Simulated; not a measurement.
# Charge state +1 of Ag_Li in LiF (Fm-3m), part 2 of 2

One charge state (+1) of a substitutional impurity in LiF (Fm-3m), run in a cell of 54 host atoms with 1 Li taken out and 1 Ag put in.

Plane-wave PAW DFT, PBEsol; relaxation and single points of a defect supercell at fixed charge in a uniform background.

So far: The starting structure; Geometry, PBEsol.

## Step 3: Single point on the relaxed structure

Level of this step: plane-wave PAW DFT, PBEsol; single point of a charged defect supercell on the structure relaxed with PBEsol; PAW set soft_1.

The relaxed structure is kept and the sampling changed to a 2×2×2 shifted mesh. This run also reports how far each state near the gap is spread, and the spin density at the nuclei.

The sampling is now a 2×2×2 shifted mesh.

File qp1_M1.point/input.yaml:

```yaml
crystal:
  checkpoint: "../qp1_M1.relax.run"
  host: checkpoint
total_charge: 1
basis:
  ecutwfc: 420
  xc_grid: 2
hamiltonian:
  xc: pbesol
  pseudopotentials: { kind: paw, paw: { folder: soft_1 }, xc_functional: pbe }
kpoints:
  mp_grid: { grid: [2, 2, 2], shift: [0.5, 0.5, 0.5] }
magnetization:
  spin_polarized: true
  initial_magnetization: 1
  spin_locking: { lock_magnetization: hard }
scf:
  occupations: { method: fermi_dirac, width: 0.01 }
  max_iter: 100
output:
  forces: true
  eigenvalues: true
  charged_corrections:
    epsilon: 2.09
    static_epsilon: 9.46
    defect_position: [0.666667, 0.666667, 0.333333]
  eigenstates: { localisation: true }
  populations: true
  efg: {}
checkpoint:
  read: "../qp1_M1.relax.run"
  write: "../qp1_M1.point.run"
  compress: false
  write_wavefunctions: false
  write_every: 100000
```

Command:

```
$ dft run input.yaml --threads 4 --pin off --max-ram 7536MiB --backend cpu --events-out ev --progress --plain --runs-dir out
```

Numbers of over 12 decimals in the logs are rounded to 6 here.

The log of the run:

```text
[...]
crystal.checkpoint: the structure is that of <dir>, a `relax` run, at its step 9: its result, under pbesol at a charge of 1 e; 54 atoms read, 0 with a starting moment; crystal.structure_sha256 for this input is
Ag: output.efg is read without spin–orbit coupling, which moves field gradients at and beside such atoms by some per cent and up to a factor of two; PAW files take it under magnetization.noncollinear and magnetization.spin_orbit
[...]
Crystal: 54 atoms, lattice volume = 434.138 Å³
Basis set: ecut = 420 eV, 8441 PW (Γ), exchange–correlation on 120×120×120 points (8 copies of the dense FFT grid, shifted against one another)
Bands: 197, of which v1, the nominal top of the filled ones, is band 143 counted from 1 (142 counted from 0)
Symmetry: 1 space group operations
[...]
k-points: 4 of 8 (time reversal used)
[...]
Stability of the state it starts from, as read at its close in the collinear treatment: not read negative (Ritz values of 1 − χ₀K, real part plus size of imaginary part, from 1.1 to 1.5, by its mixing steps under no symmetry); [...]
Starting moments: Σ|m| = 1 μB on 54 of 54 sites; this step starts from the density that it was given
[...]
iter 1 solved again at ethr=7.17e-7 eV; its pass at ethr=3.10e-3 eV (dr2=2.04e-3 eV) is discarded
[...]
SCF iter   7: F=-34494.668309 eV  HF=-34494.668309 eV  |F-HF|=1.75e-9  |Δ(HF+E_count)|=   3.06e-9  Δρ=1.07e-6 (↑6.55e-7 ↓1.07e-6)  dr2=6.85e-9  dr2_m=7.21e-10  M=1.000 μB ∫|m|=1.093 μB  ethr=3.51e-11  ⟨swp⟩=3.0  Hψ=3708  notcnv=0
SCF 1 converged in 7 iterations: F = -34494.668309 eV  dr2 = 6.85e-9
[...]
SCF converged after 7 iterations
[...]
Magnetization: 1.0000 μB (143.0000 up, 142.0000 down)
Absolute magnetization: 1.0816 μB (∫|ρ↑−ρ↓|, with the PAW one-centre terms)
[...]
Per-site moments (μB) at R_I (Å): [(-3.9956550433793565e-5, 0.756106), (0.00214027, 0.796085), (-1.0390006054934048e-5, 0.824508), [... 51 left out ...]
Free energy (F): -34494.668309 eV
[...]
Internal energy: -34494.668309 eV  (E = F + TS)
E sigma→0 (E₀):  -34494.668309 eV
Entropy (-TS):   -0.000000 eV (-0.000 meV/atom)
Fermi energy:    3.559034 (↑ 6.217573, ↓ 3.559034) eV
[...]
--- Forces (eV/Å), atoms counted from 1 ---
  atom   1  Li     0.00107121     0.00185611     0.00527382
  atom   2  F     -0.00112459    -0.00083605     0.00002211
  [... 25 atoms left out ...]
  atom  28  F      0.01184504     0.01077398     0.00678847
  [... 3 atoms left out ...]
  atom  32  F     -0.01295468    -0.00540822     0.00734874
  [... 1 atom left out ...]
  atom  34  F      0.00829468     0.01246660    -0.00693926
  atom  35  Li    -0.00202021    -0.00023299     0.00242349
  [... 8 atoms left out ...]
  atom  44  F     -0.00807678    -0.01247529     0.00667453
  atom  45  Li     0.00030637     0.00115111     0.00303178
  atom  46  F      0.01304655     0.00581708    -0.00682443
  atom  47  Li    -0.00024272    -0.00259632     0.00294914
  [... 2 atoms left out ...]
  atom  50  F     -0.01161867    -0.01218603    -0.00625026
  atom  51  Ag     0.00026931    -0.00057803    -0.00062426
  [... 3 atoms left out ...]
  max |Σ_I F_I| component: 2.67e-7 eV/Å
--- PAW observables at the nuclei: V_zz in 10²¹ V/m², potentials from the cell's mean, atoms counted from 1 ---
  [... 54 lines on atoms farther from the defect left out ...]
  atom  28  F  V_zz =    +1.685682   η = 0.0066   by run symmetry: allowed
            electrostatic potential = -735.386333 V   contact ρ = 3115.537730 e/Å³   contact ρ_s (e/Å³): all electrons -0.030177, valence -0.034253
  [... 6 lines on atoms farther from the defect left out ...]
  atom  32  F  V_zz =    +9.129167   η = 0.0444   by run symmetry: allowed
[...]
atom  34  F  V_zz =    +9.230452   η = 0.0430   by run symmetry: allowed
[...]
atom  35  Li V_zz =    +0.083992   η = 0.1143   by run symmetry: allowed
[...]
atom  44  F  V_zz =    +9.232814   η = 0.0432   by run symmetry: allowed
[...]
atom  45  Li V_zz =    +0.083663   η = 0.1636   by run symmetry: allowed
[...]
atom  46  F  V_zz =    +9.129693   η = 0.0444   by run symmetry: allowed
[...]
atom  47  Li V_zz =    +0.084170   η = 0.1158   by run symmetry: allowed
[...]
atom  50  F  V_zz =    +1.686177   η = 0.0056   by run symmetry: allowed
[...]
atom  51  Ag V_zz =   -26.049381   η = 0.0249   by run symmetry: allowed
[...]
--- Charged-cell corrections in eV (Makov–Payne, q = +1.000 e, ε = 2.090 of the electrons, 9.460 with the ions) ---
[...]
E_corr1          = +1.314032  (monopole, q²α_M/2εL)
  F Makov-Payne    = n/a  (the rows are of the electrons' constant alone; dft place-levels tells what screens the charge)
[...]
--- Band table (eV; the first three rows and the last of 8) ---
[...]
[... further k-points left out ...]
--- Löwdin populations: 54 sites ---
  site symbol       q [e]    m [muB]
     0     Li      2.2175    -0.0001
     1      F      7.7178     0.0021
  [... 25 atoms left out ...]
    27      F      7.6988    -0.0010
  [... 3 atoms left out ...]
    31      F      7.6142     0.1065
  [... 1 atom left out ...]
    33      F      7.6130     0.1079
    34     Li      2.2230    -0.0003
  [... 8 atoms left out ...]
    43      F      7.6129     0.1080
    44     Li      2.2231    -0.0003
    45      F      7.6142     0.1065
    46     Li      2.2231    -0.0003
  [... 2 atoms left out ...]
    49      F      7.6988    -0.0010
    50     Ag     17.7904     0.5561
  [... 3 atoms left out ...]
  spilling = 0.005582 (of n_electrons = 285.000000)
```

It took 64 s on 4 threads of Arm Neoverse V1, shared host; peak memory 2 GiB.

Reading the cycles: dr2 is the Hartree energy of the density residual (eV), the measure of convergence; HF is the Harris–Foulkes estimate of the energy, which meets the free energy F at convergence.

Under PBEsol at a 2×2×2 shifted mesh the largest force component on this structure is 0.01 eV/Å.

From eigenstates.tsv, first k-point; energies on the run's zero. The participation number counts the atoms that a state is spread over, of 54; bands count from 0.

| spin | band | energy (eV) | occupation | participation | largest share on | share |
| --- | --- | --- | --- | --- | --- | --- |
| down | 136 | 1.643 | 1.00 | 25.4 | F2 | 0.06 |
| down | 137 | 1.665 | 1.00 | 24.4 | F26 | 0.06 |
| down | 138 | 1.719 | 1.00 | 6.4 | Ag51 | 0.35 |
| down | 139 | 1.835 | 1.00 | 4.8 | Ag51 | 0.43 |
| down | 140 | 1.866 | 1.00 | 5.6 | Ag51 | 0.39 |
| down | 141 | 3.404 | 1.00 | 2.9 | Ag51 | 0.55 |
| down | 142 | 3.751 | 0.00 | 2.9 | Ag51 | 0.56 |
| down | 143 | 9.355 | 0.00 | 11.0 | Ag51 | 0.24 |
| down | 144 | 11.547 | 0.00 | 49.4 | Ag51 | 0.05 |
| down | 145 | 11.993 | 0.00 | 45.1 | Ag51 | 0.06 |
| down | 146 | 12.075 | 0.00 | 25.1 | Ag51 | 0.11 |
| up | 137 | 1.643 | 1.00 | 27.0 | F2 | 0.05 |
| up | 138 | 1.653 | 1.00 | 26.0 | F26 | 0.05 |
| up | 139 | 1.709 | 1.00 | 10.3 | Ag51 | 0.26 |
| up | 140 | 1.757 | 1.00 | 12.3 | Ag51 | 0.21 |
| up | 141 | 2.942 | 1.00 | 3.4 | Ag51 | 0.49 |
| up | 142 | 3.176 | 1.00 | 3.1 | Ag51 | 0.52 |
| up | 143 | 9.255 | 0.00 | 10.5 | Ag51 | 0.25 |
| up | 144 | 11.531 | 0.00 | 49.5 | Ag51 | 0.05 |
| up | 145 | 11.981 | 0.00 | 45.8 | Ag51 | 0.06 |
| up | 146 | 12.065 | 0.00 | 24.1 | Ag51 | 0.11 |
| up | 147 | 12.092 | 0.00 | 28.2 | Ag51 | 0.09 |

Under PBEsol at the first k-point of a 2×2×2 shifted mesh, the highest filled state is spin down, spread over 3 of 54 atoms, and the lowest empty one, 0.35 eV above it, is spin down, spread over 3 of 54 atoms.

Löwdin populations of the atoms near the centre, and their excess over far atoms of the same element, which can also hold differences between inequivalent host sites (the log counts sites from 0):

| atom | distance from the centre (Å) | electrons | excess |
| --- | --- | --- | --- |
| Ag51 | 0.00 | 17.790 | - |
| F34 | 2.08 | 7.613 | -0.105 |
| F44 | 2.08 | 7.613 | -0.105 |
| F46 | 2.09 | 7.614 | -0.104 |
| F32 | 2.09 | 7.614 | -0.104 |
| F28 | 2.26 | 7.699 | -0.019 |
| F50 | 2.26 | 7.699 | -0.019 |
| Li47 | 2.93 | 2.223 | 0.006 |

The largest moments in the atoms' spheres: Ag51 0.54, F44 0.10, F34 0.10, F46 0.10, F32 0.10, F2 0.00 μB.

Isotropic hyperfine couplings from the contact spin densities (Fermi contact term with core polarisation, no dipolar part), the largest:

| atom | isotope | distance from the centre (Å) | contact spin density (e/Å³) | A (MHz) |
| --- | --- | --- | --- | --- |
| F34 | 19F | 2.08 | 0.354 | 220.9 |
| F44 | 19F | 2.08 | 0.354 | 220.9 |
| F46 | 19F | 2.09 | 0.349 | 217.7 |
| F32 | 19F | 2.09 | 0.349 | 217.7 |
| Ag51 | 107Ag | 0.00 | -2.51 | 67.7 |
| F50 | 19F | 2.26 | -0.0302 | -18.8 |
| F28 | 19F | 2.26 | -0.0302 | -18.8 |
| F4 | 19F | 4.48 | 0.00461 | 2.9 |
| F2 | 19F | 4.48 | 0.00461 | 2.9 |
| F48 | 19F | 4.48 | 0.00441 | 2.8 |

From the caveats of place-levels on the PBEsol run of this state at a 2×2×2 shifted mesh, each cut to its opening words:

- charge +1 (1 μB): its alignment with the host at atomic sites is doubtful: the cell is too small to show whether the defect's potential has decayed: take a larger one

## Step 4: What came out

| Item | Value |
| --- | --- |
| charge | +1 |
| total moment | 1.00 μB, locked in the input |
| energy gained in the first finished relaxation of this state as set up | 2.01 eV, from the randomly displaced start |
| largest displacement from the ideal sites | 0.26 Å |
| neighbours of Ag51 | F 2.08, F 2.08, F 2.09, F 2.09, F 2.26, F 2.26 Å |
| correction by place-levels, image charge and alignment (PBEsol) | 0.97 eV |
| move of Ag51 off its site | 0.00 Å |
| highest filled state at the first k-point | spin down, spread over 3 of 54 atoms |
| lowest empty state at the first k-point | 0.35 eV above it, spin down, spread over 3 of 54 atoms |
| largest moment in an atom's sphere | 0.54 μB on Ag51 |
| largest contact hyperfine coupling | 221 MHz (19F, F34) |

In words: At charge +1 the cell relaxes by 2.01 eV from its start (a figure that depends in part on that start) in its first finished relaxation; after the last one (PBEsol) atoms stand up to 0.26 Å from the ideal sites; at the first k-point the highest filled state is spread over 3 of 54 atoms and the lowest empty one lies 0.35 eV above it. place-levels (PBEsol) holds charge +1 at 1 μB, and puts (+1/0) at 2.13 eV above the valence top, with a gap of 9.06 eV. The energy fell by 2.013 eV from the randomly displaced start; against the sites as typed, F28 ends farthest off, by 0.26 Å, once the mean shift is taken out. Against a neutral run at the same places, place-levels reads the difference in charge as narrow (0.96 Å where it is widest against the cell, wide from 1.20 Å); the carrier so read can be that of either run. What this leaves open: the images are only 8.5 Å apart; PBEsol makes the gap too small and tends to spread out bound carriers; spin–orbit coupling, which can matter with heavy atoms, is left out.

[Logs are printed without paths, hosts, clocks, repeated set-up lines and the standing remarks that a program may print on its own settings, such as how far it seeks lower states.]

[Hosts, paths, dates, database ids (printed as entryN), source tags and the programs' standing remarks are cut or masked in the printed files.]

[A defect's name tells the site on which it was built; relaxed atoms can leave that site.]

[For some hosts the program warned that the k-mesh of the response run may be too coarse for force constants and the static dielectric constant; such warnings are not shown here.]
